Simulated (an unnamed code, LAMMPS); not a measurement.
**Forces and charges in free surface of ionic liquid triethylsulfonium formate with water at 300 K (81 atoms)**

Wanted: forces, charges and levels of free surface of ionic liquid triethylsulfonium formate with water at 300 K (81 atoms).

Method: Kohn-Sham DFT, PBE+D4, PAW (set soft_2), plane waves, in the unnamed code.

## 1. The structure

The cell holds 81 atoms: 21 C, 3 S, 50 H and 7 O. Cell: a = 8.480 Å, b = 8.480 Å, c = 21.223 Å, α = 90.0°, β = 90.0°, γ = 90.0°. 3 triethylsulfonium, 3 formate, 1 H2O placed at random, at 1.05 g/cm³, as a film with 10 Å of vacuum; overlaps pushed apart, then 10 ps at 350 K with MMFF94 bonds, angles, torsions, charges and radii (Halgren, J. Comput. Chem. 17, 490 (1996)) in harmonic and 12-6 forms; SPC/E water (Berendsen, Grigera and Straatsma, J. Phys. Chem. 91, 6269 (1987)); charges of ions scaled by 0.8. Snapshot after 30 ps at 300 K and fixed volume. Vacuum lies along c.

Limits known from the start: The network of contacts between molecules at the start is that of the classical potential that made the cell, and needn't be the one that DFT or experiment would give. Only the Γ point is sampled, in a cell whose shortest periodic width is 8 Å.

## 2. How the cell was made

A classical potential makes the cell.

This step: classical MD, MMFF94 bonds, angles, torsions, charges and radii (Halgren, J. Comput. Chem. 17, 490 (1996)) in harmonic and 12-6 forms; SPC/E water (Berendsen, Grigera and Straatsma, J. Phys. Chem. 91, 6269 (1987)); charges of ions scaled by 0.8 (LAMMPS 22 Jul 2025 - Update 4).

The input, in.lmp:

```
# free surface of ionic liquid triethylsulfonium formate with water
units real
atom_style full
boundary p p p
bond_style harmonic
angle_style harmonic
dihedral_style opls
improper_style harmonic
special_bonds lj 0 0 0.5 coul 0 0 0.75
read_data data.lmp
neigh_modify delay 0 every 1 check yes one 4000
comm_modify cutoff 12.0
timestep 0.5
thermo_style custom step time temp pe press density
thermo_modify norm yes
# push overlapping molecules apart
pair_style soft 2.6
pair_coeff * * 0.0
variable a equal ramp(1,60)
fix ad all adapt 1 pair soft a * * v_a
velocity all create 350 229674 mom yes dist gaussian
fix lim all nve/limit 0.03
fix lan all langevin 350 350 50 229675 zero yes
thermo 1000
run 3000 post no
unfix ad
pair_style lj/cut/coul/long 7.6
pair_modify mix arithmetic
pair_coeff 1 1 0.0678 3.3680   # C
pair_coeff 2 2 0.2681 3.6400   # S
pair_coeff 3 3 0.0216 2.5400   # H
pair_coeff 4 4 0.0763 3.0960   # O
pair_coeff 5 5 0.0678 3.4070   # C
pair_coeff 6 6 0.1553 3.1660   # O
# [... 20 lines left out ...]
compute msd all msd com yes
thermo 7500
fix md all nvt temp 300 300 100
run 30000 post no
print "== T300: mean square displacement over the hold $(c_msd[4]:%.2f) A^2"
unfix md
uncompute msd
write_dump all custom T300.dump id type xs ys zs modify sort id
```

Run with:

```
lmp -in in.lmp -log none -nocite
```

Numbers of over 12 decimals in the logs are rounded to 6 here.

What it wrote:

```text
LAMMPS (22 Jul 2025 - Update 4)
Reading data file ...
  orthogonal box = (0 0 0) to (8.48017 8.48017 21.22254)
  81 atoms
  orthogonal box = (0 0 0) to (8.48017 8.48017 21.22254)
  74 bonds
  127 angles
  135 dihedrals
  3 impropers
WARNING: Bond/angle/dihedral extent > half of periodic box length
   Step          Time           Temp          PotEng         Press         Density
         0   0              350            0.076407228    2069.0579      0.55577227
      1000   500            345.48466      1.3589337      5870.6379      0.55577227
      2000   1000           378.1666       1.2100736      3830.0331      0.55577227
      3000   1500           369.62087      1.1335828      1525.6763      0.55577227
WARNING: Bond/angle/dihedral extent > half of periodic box length
Loop for 3000 steps with 81 atoms
PPPM initialization ...
WARNING: System is not charge neutral, net charge = 3e-05
  G vector (1/distance) = 0.32155657
  grid = 5 5 10
  estimated relative force accuracy = 5.6193414e-05
WARNING: Bond/angle/dihedral extent > half of periodic box length
   Step          Time           Temp          PotEng         Press         Density
[... 18 lines left out ...]
Loop for 2000 steps with 81 atoms
WARNING: Bond/angle/dihedral extent > half of periodic box length
   Step          Time           Temp          PotEng         Press         Density
      2000   1000           373.18664     -0.68860113     814.85031      0.55577227
[... 5 lines left out ...]
WARNING: Bond/angle/dihedral extent > half of periodic box length
Loop for 10000 steps with 81 atoms
WARNING: Bond/angle/dihedral extent > half of periodic box length
   Step          Time           Temp          PotEng         Press         Density
[... 4 lines left out ...]
WARNING: Bond/angle/dihedral extent > half of periodic box length
Loop for 5000 steps with 81 atoms
WARNING: Bond/angle/dihedral extent > half of periodic box length
   Step          Time           Temp          PotEng         Press         Density
[... 2 lines left out ...]
     30000   29000          302.51949     -1.0829584      410.89782      0.55577227
     37500   36500          361.19961     -1.2364466     -656.73813      0.55577227
     45000   44000          304.66727     -1.1065144     -430.09069      0.55577227
     47000   46000          316.01255     -1.1908445      726.73633      0.55577227
WARNING: Bond/angle/dihedral extent > half of periodic box length
Loop for 30000 steps with 81 atoms
== T300: mean square displacement over the hold 39.39 A^2
```

The input also reads data.lmp (atoms, bonds and types; not printed here).

## 3. Plane-wave single point

One self-consistent run at the given positions yields energy and forces.

The input, input.yaml:

```yaml
crystal:
  lattice:
    - [8.48017, 0.0, 0.0]
    - [0.0, 8.48017, 0.0]
    - [0.0, 0.0, 21.22254]
  atoms:
    - { symbol: C, position: [0.84724, 0.20866, 0.59095] }
    - { symbol: C, position: [0.88675, 0.03436, 0.59955] }
    - { symbol: S, position: [0.75848, 0.91424, 0.55358] }
    - { symbol: C, position: [0.78924, 0.72658, 0.59269] }
    - { symbol: C, position: [0.96168, 0.67201, 0.59328] }
    - { symbol: C, position: [0.57643, 0.95486, 0.59906] }
    - { symbol: C, position: [0.42778, 0.87085, 0.56948] }
    - { symbol: H, position: [0.7307, 0.22433, 0.60499] }
    - { symbol: H, position: [0.92896, 0.27954, 0.62211] }
    - { symbol: H, position: [0.85572, 0.24699, 0.54131] }
    - { symbol: H, position: [0.00531, 0.01323, 0.58015] }
    - { symbol: H, position: [0.87865, 0.97969, 0.64611] }
    - { symbol: H, position: [0.70156, 0.64985, 0.56944] }
    - { symbol: H, position: [0.74333, 0.73113, 0.64165] }
    - { symbol: H, position: [0.96585, 0.55131, 0.59935] }
    - { symbol: H, position: [0.02871, 0.73982, 0.62539] }
    - { symbol: H, position: [0.01378, 0.69282, 0.54496] }
    - { symbol: H, position: [0.57888, 0.90904, 0.64767] }
    - { symbol: H, position: [0.55338, 0.07533, 0.60307] }
    - { symbol: H, position: [0.32133, 0.9051, 0.59691] }
    - { symbol: H, position: [0.42499, 0.74687, 0.57701] }
    - { symbol: H, position: [0.41903, 0.90653, 0.52098] }
    - { symbol: C, position: [0.0134, 0.34372, 0.02279] }
    - { symbol: C, position: [0.16207, 0.42248, 0.99686] }
    - { symbol: S, position: [0.32013, 0.38131, 0.05506] }
    - { symbol: C, position: [0.45241, 0.55201, 0.03921] }
    - { symbol: C, position: [0.37902, 0.69448, 0.07225] }
    - { symbol: C, position: [0.4305, 0.24309, 0.00149] }
    - { symbol: C, position: [0.35481, 0.08703, 0.99914] }
    - { symbol: H, position: [0.96421, 0.39803, 0.06577] }
    - { symbol: H, position: [0.04772, 0.22359, 0.0329] }
    - { symbol: H, position: [0.91115, 0.33721, 0.98944] }
    - { symbol: H, position: [0.1505, 0.55221, 0.9924] }
    - { symbol: H, position: [0.19972, 0.37159, 0.95363] }
    - { symbol: H, position: [0.57012, 0.52866, 0.05481] }
    - { symbol: H, position: [0.44604, 0.57992, 0.98892] }
    - { symbol: H, position: [0.4628, 0.79215, 0.07595] }
    - { symbol: H, position: [0.27022, 0.74687, 0.05089] }
    - { symbol: H, position: [0.34044, 0.65846, 0.11795] }
    - { symbol: H, position: [0.44367, 0.28164, 0.95213] }
    - { symbol: H, position: [0.5492, 0.22972, 0.01852] }
    - { symbol: H, position: [0.23407, 0.0914, 0.97918] }
    - { symbol: H, position: [0.42182, 0.00069, 0.96657] }
    - { symbol: H, position: [0.32088, 0.02277, 0.04492] }
    - { symbol: C, position: [0.3751, 0.61425, 0.79217] }
    - { symbol: C, position: [0.19862, 0.62144, 0.78853] }
    - { symbol: S, position: [0.10666, 0.46712, 0.83492] }
    - { symbol: C, position: [0.90037, 0.50968, 0.8084] }
    - { symbol: C, position: [0.82654, 0.60875, 0.86031] }
    - { symbol: C, position: [0.13155, 0.31318, 0.7772] }
    - { symbol: C, position: [0.19411, 0.1659, 0.81091] }
    - { symbol: H, position: [0.40506, 0.57154, 0.83755] }
    - { symbol: H, position: [0.42712, 0.73235, 0.78713] }
    - { symbol: H, position: [0.43138, 0.54777, 0.75345] }
    - { symbol: H, position: [0.14906, 0.7284, 0.80648] }
    - { symbol: H, position: [0.17851, 0.62164, 0.73852] }
    - { symbol: H, position: [0.91956, 0.57592, 0.76539] }
    - { symbol: H, position: [0.83519, 0.40228, 0.80253] }
    - { symbol: H, position: [0.90474, 0.70791, 0.86526] }
    - { symbol: H, position: [0.71276, 0.63648, 0.84485] }
    - { symbol: H, position: [0.81686, 0.54143, 0.90183] }
    - { symbol: H, position: [0.22521, 0.33606, 0.74209] }
    - { symbol: H, position: [0.03326, 0.29475, 0.74809] }
    - { symbol: H, position: [0.21713, 0.08215, 0.77156] }
    - { symbol: H, position: [0.10424, 0.10844, 0.84093] }
    - { symbol: H, position: [0.30582, 0.19414, 0.83697] }
    - { symbol: O, position: [0.2505, 0.49245, 0.58908] }
    - { symbol: C, position: [0.37841, 0.41791, 0.59411] }
    - { symbol: O, position: [0.46589, 0.40102, 0.63978] }
    - { symbol: H, position: [0.41176, 0.34401, 0.54883] }
    - { symbol: O, position: [0.70944, 0.02195, 0.74217] }
    - { symbol: C, position: [0.82475, 0.96136, 0.77089] }
    - { symbol: O, position: [0.94853, 0.90765, 0.75105] }
    - { symbol: H, position: [0.80916, 0.95589, 0.82286] }
    - { symbol: O, position: [0.7724, 0.07454, 0.97445] }
    - { symbol: C, position: [0.79734, 0.92742, 0.98534] }
    - { symbol: O, position: [0.70964, 0.80628, 0.97584] }
    - { symbol: H, position: [0.91233, 0.8992, 0.01321] }
    - { symbol: O, position: [0.56485, 0.28455, 0.75065] }
    - { symbol: H, position: [0.61795, 0.17927, 0.75013] }
    - { symbol: H, position: [0.51415, 0.3043, 0.70884] }
kpoints:
  mp_grid: { grid: [1, 1, 1] }
hamiltonian:
  xc: pbe
  dispersion: d4
scf:
  occupations: { method: fixed }
output:
  forces: true
  populations: true
  dos:
    method: { smearing: { sigma: 0.1 } }
    de: 0.1
    projected: { site_lists: { C: [C], H: [H], O: [O], S: [S] } }
  eigenvalues: true
  write_density: true
  write_potential: true
  volumetric_format: npy
```

Run with:

```
dft run input.yaml --threads 8 --pin off --max-ram 15872MiB --backend cpu --events-out ev --progress --plain --runs-dir out
```

What it wrote:

```text
Engine: dft, aarch64-unknown-linux-gnu
Pseudopotentials: kind: paw
Pseudopotential: C, paw, valence charge 4, recommended cutoff 420 eV (normal), C.paw
Pseudopotential: S, paw, valence charge 6, recommended cutoff 420 eV (normal), S.paw
Pseudopotential: H, paw, valence charge 1, recommended cutoff 420 eV (normal), H.paw
Pseudopotential: O, paw, valence charge 6, recommended cutoff 420 eV (normal), O.paw
[... 5 lines on functional and potentials left out ...]
Crystal: 81 atoms, lattice volume = 1526.183 Å³
Basis set: ecut = 420 eV, 29823 PW (Γ), exchange–correlation on 120×120×288 points (8 copies of the dense FFT grid, shifted against one another)
Bands: 178, of which v1, the nominal top of the filled ones, is band 97 counted from 1 (96 counted from 0)
Symmetry: 1 space group operations
Space group: P1 (ITA 1), of the structure as read, at distance tolerance 1.2e-4 Å
k-points: 1
[... 9 lines on functional and potentials left out ...]
Initial density: superposition of atomic densities (neutral atoms: chi_scale 0, normalization atom), corrected by the library's trained network
Initial wavefunctions: pseudopotential atomic-orbital guess
Functional: x = pbe(κ = 0.804, μ = 0.219515), c = pbe(β = 0.066725)
SCF iter   1: F=—  HF=-12747.118026 eV  |F-HF|=—  |Δ(HF+E_count)|=         —  Δρ=5.09e-3  dr2=1.20e0  ethr=1.77e-3  ⟨swp⟩=5.0  Hψ=655  notcnv=0  defer=78
preconditioner: auto → Resta (q_TF=auto, 1.935 Å⁻¹)  ε∞=1.9  [insulator: Δε(μ)=3.055 eV  Ē_g=13.600 eV  n_scr=200 (ndim 8)  ℏωp=12.9 eV  f_vac=0.497  ε∞_Penn≈1.9  vacuum switching on, ρ_ref=1.3e-2 e/Å³]
SCF iter   2: F=—  HF=-12746.704549 eV  |F-HF|=—  |Δ(HF+E_count)|=   4.13e-1  Δρ=3.08e-3  dr2=1.80e-1  ethr=6.19e-4  ⟨swp⟩=2.0  Hψ=247  notcnv=0  defer=79
SCF iter   3: F=—  HF=-12746.658799 eV  |F-HF|=—  |Δ(HF+E_count)|=   4.58e-2  Δρ=1.55e-3  dr2=4.87e-2  ethr=9.29e-5  ⟨swp⟩=2.0  Hψ=302  notcnv=0  defer=79
SCF iter   4: F=—  HF=-12746.651302 eV  |F-HF|=—  |Δ(HF+E_count)|=   7.50e-3  Δρ=1.04e-3  dr2=1.49e-2  ethr=2.51e-5  ⟨swp⟩=2.0  Hψ=201  notcnv=0  defer=79
SCF iter   5: F=—  HF=-12746.649146 eV  |F-HF|=—  |Δ(HF+E_count)|=   2.16e-3  Δρ=3.63e-4  dr2=1.71e-3  ethr=7.70e-6  ⟨swp⟩=2.0  Hψ=303  notcnv=0  defer=79
SCF iter   6: F=—  HF=-12746.648997 eV  |F-HF|=—  |Δ(HF+E_count)|=   1.48e-4  Δρ=1.23e-4  dr2=1.59e-4  ethr=8.80e-7  ⟨swp⟩=2.0  Hψ=199  notcnv=0  defer=78
SCF iter   7: F=—  HF=-12746.649055 eV  |F-HF|=—  |Δ(HF+E_count)|=   5.73e-5  Δρ=4.75e-5  dr2=2.73e-5  ethr=8.21e-8  ⟨swp⟩=2.0  Hψ=198  notcnv=0  defer=76
SCF iter   8: F=—  HF=-12746.649276 eV  |F-HF|=—  |Δ(HF+E_count)|=   2.21e-4  Δρ=1.67e-5  dr2=2.99e-6  ethr=1.41e-8  ⟨swp⟩=3.0  Hψ=200  notcnv=0  defer=75
SCF iter   9: F=—  HF=-12746.649278 eV  |F-HF|=—  |Δ(HF+E_count)|=   1.48e-6  Δρ=6.58e-6  dr2=4.30e-7  ethr=1.54e-9  ⟨swp⟩=2.0  Hψ=199  notcnv=0  defer=75
SCF iter  10: F=-12746.649278 eV  HF=-12746.649278 eV  |F-HF|=2.08e-8  |Δ(HF+E_count)|=   2.40e-7  Δρ=2.16e-6  dr2=4.25e-8  ethr=5.15e-11  ⟨swp⟩=26.0  Hψ=1923  notcnv=0
SCF 1 converged in 10 iterations: F = -12746.649278 eV  dr2 = 4.25e-8
  greatest PAW one-centre occupation: 0.875 electrons in one spin orbital (limit 2), on the O atom at site 72 (counted from 0), in its partial waves of l = 0
WARN: The output density's exchange-correlation potential varies sharply where the density is thin. Do not read a vacuum level from v_tot or v_xc, or from such a field of the output density. On a cell that repeats whose density bears no net charge and no dipole along the vacuum's axis use v_es (v_loc + v_h of the components); [...]
SCF converged after 10 iterations
Free energy (F): -12746.649278 eV
Harris-Foulkes:  -12746.649278 eV  (|F-HF|=2.08e-8)
Internal energy: -12746.649278 eV  (E = F + TS)
E sigma→0 (E₀):  -12746.649278 eV
Fermi energy:    -1.468468 eV
--- Per-component energies (eV) ---
  E_band       = -1830.113959
  E_kinetic    = 4148.380170
  E_local      = -40322.389954  (includes V_loc(G=0)·N_el)
  E_nonlocal   = 1079.009091
  E_hartree    = 18226.818661
  E_xc         = -2262.335972
  E_vxc        = -2743.371196  (∫ρ·V_xc dr)
  E_paw        = -5023.868746  (= ΣΔE_a)
  E_vpaw       = -445.330566  (= ΣTr[D̂ρ^β])
  E_aug_tail   = -0.050743  (compensation charges beyond the density's cutoff)
  E_ewald      = 11410.821190
  E_disp       = -3.032974  (pairwise vdW)
  E_smearing   = -0.000000  (= −TS)
  E_closure    = -0.000000  (closes the sum)
  Σ components = -12746.649278   (vs F -12746.649278, Δ=0.00e0)
--- Forces (eV/Å), atoms counted from 1 ---
  atom   1  C      1.85100604    -0.13542394     0.29549397
  atom   2  C      1.11179542     0.31959125    -0.76530331
  atom   3  S     -1.36227261    -0.27730239     1.49963415
  atom   4  C     -0.10865689    -0.95663022     0.49141111
  atom   5  C     -1.19317242     2.10629655    -3.05696854
  atom   6  C     -1.98632336    -2.48421122    -0.30236723
  atom   7  C      0.63673383     1.44819367     0.98664939
  atom   8  H     -1.82563326     0.81500979     0.81795958
  atom   9  H     -0.64684031    -0.45076948    -0.74006171
  atom  10  H      0.30714815    -0.07702652     0.24534030
  atom  11  H      0.09997426    -0.23109205     0.07110469
  atom  12  H      0.05523270     0.60755402     0.59053426
  atom  13  H      0.50809992    -0.24772280    -0.23170069
  atom  14  H      0.18965790     0.55021146    -0.32002786
[...]
atom  80  H     -0.25789033     0.23216144    -0.17025190
  atom  81  H      0.69329287    -0.12068393     0.66178595
  max |Σ_I F_I| component: 5.84e-5 eV/Å
--- Band table (eV) ---
  k-point 0: bands = ["-22.1898", "-21.9305", "-21.4877", "-20.2880", [... 162 levels ...], "6.4955", "6.5754", "6.6654", "6.6989", "6.7650", "6.8323", "6.8969", "6.9637", "6.9751", "7.0581", "7.1300", "7.1891"]
--- Löwdin populations: 81 sites ---
  site symbol       q [e]
     0      C      4.4510
     1      C      4.3507
     2      S      5.2249
[...]
80      H      0.6286
  spilling = 0.015074 (of n_electrons = 194.000000)
```

The job ended after 4.8 s (8 threads of Arm Neoverse V2, shared host; peak memory 1.3 GiB; 33 s of CPU time).

Reading the cycles: dr2 is the Hartree energy of the density residual (eV), the measure of convergence; HF is the Harris–Foulkes estimate of the energy, which meets the free energy F at convergence.

The program notes that the exchange-correlation potential is rough where the density is thin.

Numbers from this run:

- free energy: -12746.6493 eV
- free energy per atom: -157.3660 eV/atom
- SCF cycles: 10
- r.m.s. force component: 0.9078 eV/Å
- longest force: 3.899 eV/Å
- Fermi energy: -1.468 eV
- gap (highest filled to lowest empty level): 1.309 eV
- spilling of the projection: 0.01507

Neighbours are counted within 1.34 Å (H-C), 1.21 Å (H-O), 1.85 Å (C-C), 1.68 Å (C-O), 2.21 Å (C-S).

Length of the force by element and coordination:

```
element  coordination  atoms  mean length of the force (eV/Å)  spread  least   most
      C           all     21                             1.92    1.01  0.555   3.90
      C             3      3                             2.13   0.786   1.03   2.82
      C             4     18                             1.89    1.04  0.555   3.90
      H           all     50                            0.979   0.508  0.242   2.32
      O           all      7                             1.43   0.754  0.406   2.83
      O             1      6                             1.56   0.742  0.406   2.83
      O             2      1                            0.671       0  0.671  0.671
      S           all      3                             2.67   0.459   2.04   3.13
```

Löwdin charges by element and coordination (they lack the spilled electrons, 0.036 e an atom on average):

```
element  coordination  atoms  mean charge (e)  spread   least    most
      C           all     21           -0.281   0.295  -0.474   0.440
      C             3      3            0.428  0.0083   0.422   0.440
      C             4     18           -0.399  0.0602  -0.474  -0.308
      H           all     50            0.213  0.0572  0.0127   0.377
      O           all      7           -0.579  0.0915  -0.799  -0.513
      O             1      6           -0.542  0.0183  -0.561  -0.513
      O             2      1           -0.799       0  -0.799  -0.799
      S           all      3            0.742  0.0268   0.710   0.775
```

States in the cell by windows of 1 eV, zero at the Fermi level; the larger projections on atomic orbitals stand beside the total:

```
from (eV)  to (eV)  total   C p  H s   O p  S p  C s
      -14      -13    4.0   0.7  0.9   0.0  0.0  1.7
      -13      -12    2.5   0.5  0.8   0.0  0.1  1.0
      -12      -11   10.7   2.1  3.4   0.0  0.6  4.1
      -11      -10    4.8   1.1  1.4   0.0  0.3  1.4
      -10       -9    2.0   1.2  0.4   0.0  0.3  0.0
       -9       -8   12.1   5.9  2.5   0.9  1.2  0.8
       -8       -7   19.0  10.9  4.1   0.9  1.7  0.6
       -7       -6   12.4   7.5  3.0   0.8  0.6  0.1
       -6       -5   29.0  14.7  7.0   3.6  2.1  0.1
       -5       -4   33.3  15.3  7.2   7.2  2.0  0.1
       -4       -3    8.2   4.1  2.5   0.3  1.1  0.0
       -3       -2    2.0   0.1  0.1   1.6  0.0  0.0
       -2       -1    3.4   0.0  0.0   3.3  0.0  0.0
       -1        0   15.9   0.2  1.2  14.2  0.0  0.1
        0        1    0.7   0.0  0.1   0.6  0.0  0.0
        1        2    4.0   1.2  0.2   0.0  1.5  0.5
        2        3    8.2   2.0  0.9   0.0  2.2  0.9
        3        4    9.4   1.6  1.9   0.1  1.0  0.9
        4        5   18.2   3.1  4.0   0.8  0.4  1.1
```

With fixed occupations the program's Fermi level is the highest filled level; weight inside the gap is the broadening of levels at its edges.

Between -21 and -14 eV lie 34 more states.

The levels nearest the highest filled one (over half full), pooled over k-points and spins:

```
level less the highest filled one (eV)  occupation
                                -0.478           2
                                -0.465           2
                                -0.355           2
                                -0.331           2
                                -0.172           2
                                     0           2
                                  1.31           0
                                  1.68           0
                                  2.34           0
                                  2.38           0
                                  2.54           0
                                  2.71           0
```

(Part 1 of 2 ends here.)

[Logs are printed without paths, hosts, clocks, repeated set-up lines and the standing remarks that a program may print on its own settings, such as how far it seeks lower states.]

[Hosts, paths, dates, database ids (printed as entryN), source tags and the programs' standing remarks are cut or masked in the printed files.]

[The MMFF94 radii named for the starting cell were scaled by 0.96; in molecules described by MMFF94, hydrogen bound to N, O or S took a small fixed 12-6 site in their place.]
